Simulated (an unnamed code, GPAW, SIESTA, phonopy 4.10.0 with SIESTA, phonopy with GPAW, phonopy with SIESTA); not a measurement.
# FeSi2 (Linzhiite): zone-centre modes from displaced atoms, part 2 of 2

Aim: the zone-centre modes of FeSi2 (Linzhiite) from the forces on displaced atoms, in more than one program.

GPAW 26.7.0; DFT LDA, scalar-relativistic, plane waves, GPAW PAW setups (first level; the others are named where they enter).

So far. Step 6 (Relaxing the cell, SIESTA LDA DZP): Its volume is 0.7 % below that of the first level. Step 7 (Forces on displaced atoms, SIESTA LDA DZP (own cell)): The largest force components lie between 0.26 and 0.37 eV/Å.

### Step 8. Force constants by phonopy, SIESTA LDA DZP (own cell)

Level of this step: DFT LDA, numerical atomic orbitals (DZP), PseudoDojo norm-conserving pseudopotentials converted to PSML (phonopy 4.10.0 with SIESTA).

Contents of phonons.py:

```python
import numpy as np
import phonopy

ph = phonopy.load('phonopy_disp.yaml', produce_fc=False, is_nac=False)
f = np.load('forces.npy')
ph.forces = f - f.mean(axis=1, keepdims=True)
ph.produce_force_constants()
ph.symmetrize_force_constants()
ph.run_qpoints([[0, 0, 0]])
print('THz', np.round(ph.qpoints.frequencies[0], 3))
ph.set_irreps([0, 0, 0], degeneracy_tolerance=0.05)
ph.show_irreps()
```

On the command line:

```sh
> python phonons.py
```

Log:

```text
THz [-0.     0.     0.     7.119  7.119  9.297  9.297 11.408 17.261]

-------------------------------
  Irreducible representations
-------------------------------
q-point: [0. 0. 0.]
Point group: 4/mmm
Point group at q-point: 4/mmm

Original rotation matrices:

     1         2         3         4         5         6
 --------  --------  --------  --------  --------  --------
  1  0  0  -1  0  0   0 -1  0   0  1  0  -1  0  0   1  0  0
  0  1  0   0 -1  0   1  0  0  -1  0  0   0 -1  0   0  1  0
  0  0  1   0  0 -1   0  0  1   0  0 -1   0  0  1   0  0 -1

     7         8         9        10        11        12
 --------  --------  --------  --------  --------  --------
  0  1  0   0 -1  0   1  0  0  -1  0  0   0 -1  0   0  1  0
 -1  0  0   1  0  0   0 -1  0   0  1  0  -1  0  0   1  0  0
  0  0  1   0  0 -1   0  0 -1   0  0  1   0  0 -1   0  0  1

    13        14        15        16
 --------  --------  --------  --------
 -1  0  0   1  0  0   0  1  0   0 -1  0
  0  1  0   0 -1  0   1  0  0  -1  0  0
  0  0 -1   0  0  1   0  0 -1   0  0  1

Transformation matrix:

 1.000  0.000  0.000
 0.000  1.000  0.000
 0.000  0.000  1.000

Rotation matrices after transformation matrix:

     E         i        C4        S4        C2        sgh
 --------  --------  --------  --------  --------  --------
  1  0  0  -1  0  0   0 -1  0   0  1  0  -1  0  0   1  0  0
  0  1  0   0 -1  0   1  0  0  -1  0  0   0 -1  0   0  1  0
  0  0  1   0  0 -1   0  0  1   0  0 -1   0  0  1   0  0 -1

    C4        S4        C2'       sgv      C2''       sgd
 --------  --------  --------  --------  --------  --------
  0  1  0   0 -1  0   1  0  0  -1  0  0   0 -1  0   0  1  0
 -1  0  0   1  0  0   0 -1  0   0  1  0  -1  0  0   1  0  0
  0  0  1   0  0 -1   0  0 -1   0  0  1   0  0 -1   0  0  1

    C2'       sgv      C2''       sgd
 --------  --------  --------  --------
 -1  0  0   1  0  0   0  1  0   0 -1  0
  0  1  0   0 -1  0   1  0  0  -1  0  0
  0  0 -1   0  0  1   0  0 -1   0  0  1

Character table:

  1 (   0.000): Not found. Try adjusting tolerance value in IRREPS.
    ( 3,   0.0) ( 3, 180.0) ( 1,   0.0) ( 1, 180.0) ( 1, 180.0) ( 1,   0.0)
    ( 1,   0.0) ( 1, 180.0) ( 1, 180.0) ( 1,   0.0) ( 1, 180.0) ( 1,   0.0)
    ( 1, 180.0) ( 1,   0.0) ( 1, 180.0) ( 1,   0.0)

  4 (   7.119): Eg
    ( 2,   0.0) ( 2,   0.0) ( 0,   0.0) ( 0,   0.0) ( 2, 180.0) ( 2, 180.0)
    ( 0,   0.0) ( 0,   0.0) ( 0,   0.0) ( 0,   0.0) ( 0,   0.0) ( 0,   0.0)
    ( 0,   0.0) ( 0,   0.0) ( 0,   0.0) ( 0,   0.0)

  6 (   9.297): Eu
    ( 2,   0.0) ( 2, 180.0) ( 0,   0.0) ( 0,   0.0) ( 2, 180.0) ( 2,   0.0)
    ( 0,   0.0) ( 0,   0.0) ( 0,   0.0) ( 0,   0.0) ( 0,   0.0) ( 0,   0.0)
    ( 0,   0.0) ( 0,   0.0) ( 0,   0.0) ( 0,   0.0)

  8 (  11.408): A2u
    ( 1,   0.0) ( 1, 180.0) ( 1,   0.0) ( 1, 180.0) ( 1,   0.0) ( 1, 180.0)
    ( 1,   0.0) ( 1, 180.0) ( 1, 180.0) ( 1,   0.0) ( 1, 180.0) ( 1,   0.0)
    ( 1, 180.0) ( 1,   0.0) ( 1, 180.0) ( 1,   0.0)

  9 (  17.261): A1g
    ( 1,   0.0) ( 1,   0.0) ( 1,   0.0) ( 1,   0.0) ( 1,   0.0) ( 1,   0.0)
    ( 1,   0.0) ( 1,   0.0) ( 1,   0.0) ( 1,   0.0) ( 1,   0.0) ( 1,   0.0)
    ( 1,   0.0) ( 1,   0.0) ( 1,   0.0) ( 1,   0.0)
```

Numbers from this step:

- highest optical zone-centre mode (no LO-TO term): 575.8 cm⁻¹
- lowest optical zone-centre mode: 237.5 cm⁻¹

No LO-TO term; unit eigenvectors of the mass-weighted matrix. The modes at Γ (shares of kinetic energy by element, %):

| mode | frequency (cm⁻¹) | Fe % | Si % |
| --- | --- | --- | --- |
| 1 | 0.0 | 50 | 50 |
| 2 | 0.0 | 50 | 50 |
| 3 | 0.0 | 50 | 50 |
| 4 | 237.5 | 0 | 100 |
| 5 | 237.5 | 0 | 100 |
| 6 | 310.1 | 50 | 50 |
| 7 | 310.1 | 50 | 50 |
| 8 | 380.5 | 50 | 50 |
| 9 | 575.8 | 0 | 100 |

The highest optical mode goes from 566 cm⁻¹ in the first level to 576 cm⁻¹, in a cell 0.7 % smaller, which alone would push it that way.

### Step 9. The two compared: GPAW LDA 600 (own cell) and SIESTA LDA DZP (own cell)

Modes are matched by rank at each shared wavevector, so modes of unlike symmetry can be paired where their order differs.

Worked out from the results:

| Quantity | Value |
| --- | --- |
| root-mean-square difference | 10.07 cm⁻¹ |
| largest difference | 13.44 cm⁻¹ |

Mode numbers are those of the first run; the acoustic modes at Γ are left out. Frequencies side by side, by row:

| q (reciprocal lattice) | mode | GPAW LDA 600 (own cell) (cm⁻¹) | SIESTA LDA DZP (own cell) (cm⁻¹) |
| --- | --- | --- | --- |
| 0 0 0 | 4 | 233.4 | 237.5 |
| 0 0 0 | 5 | 233.4 | 237.5 |
| 0 0 0 | 6 | 296.7 | 310.1 |
| 0 0 0 | 7 | 296.7 | 310.1 |
| 0 0 0 | 8 | 369.9 | 380.6 |
| 0 0 0 | 9 | 565.7 | 575.8 |

The largest difference on the solved modes is 13.4 cm⁻¹, 2.4 % of the first level's highest frequency, between 297 and 310 cm⁻¹ as paired by rank.

### Step 10. The ladder

Results are set side by side.

Optical modes at the zone centre, no LO-TO term. Levels:

| level | volume (Å³/atom) | highest (cm⁻¹) | median (cm⁻¹) | lowest optical (cm⁻¹) | imaginary modes |
| --- | --- | --- | --- | --- | --- |
| GPAW LDA 600 (own cell) | 12.02 | 565.7 | 296.7 | 233.4 | 0 |
| SIESTA LDA DZP (own cell) | 11.94 | 575.8 | 310.1 | 237.5 | 0 |

The highest mode spans 565.7 to 575.8 cm⁻¹ over the rows.

### Step 11. What came out

| Quantity | Value |
| --- | --- |
| space group after relaxation | P4/mmm |
| highest and lowest optical mode, GPAW LDA 600 (own cell) | 566 and 233 cm⁻¹ |
| highest and lowest optical mode, SIESTA LDA DZP (own cell) | 576 and 238 cm⁻¹ |
| highest optical zone-centre mode (no LO-TO term) (first level) | 565.7 cm⁻¹ |

**Reading.** With GPAW LDA the optical modes of FeSi2 (Linzhiite) at the zone centre run from 233 to 566 cm⁻¹, so it is stable at Γ. Each in its own relaxed cell, SIESTA LDA DZP misses GPAW LDA 600 by 1.8 % of its highest frequency (root mean square). Where modes are paired by rank, a crossing of modes can hide larger changes than these shares show. No row of the table has an imaginary mode at the zone centre; other wavevectors were not solved. These are harmonic frequencies at zero temperature: anharmonic shifts and linewidths and thermal expansion are left out. In a metal the frequencies hang on the k mesh and the smearing, most of all near Kohn anomalies. The runs are without spin polarisation, although the cell has an odd electron count or an open d or f shell, so a magnetic state was not tested. The electrons are smeared by 0.1 eV in the forces, which acts like an electron temperature; in a metal or semimetal, modes can move by several per cent with it and with the k mesh.

Wall times in the study that this comes from, which may hold more runs than are used here (LDA, FeSi2, 3 atoms), on shared hosts:

| program | run | k-mesh | cutoff | basis | supercell | hardware | wall time |
| --- | --- | --- | --- | --- | --- | --- | --- |
| unnamed code | SCF | 6×6×4 | 420 eV | – | – | 4 threads of AMD EPYC 7R43 (Zen 3) | 7.9 s |

[Host names and launcher messages were left out of these logs when they were recorded.]

[Logs are printed without paths, hosts, clocks, repeated set-up lines and the standing remarks that a program may print on its own settings, such as how far it seeks lower states.]

[Hosts, paths, dates, database ids (printed as entryN), source tags and the programs' standing remarks are cut or masked in the printed files.]
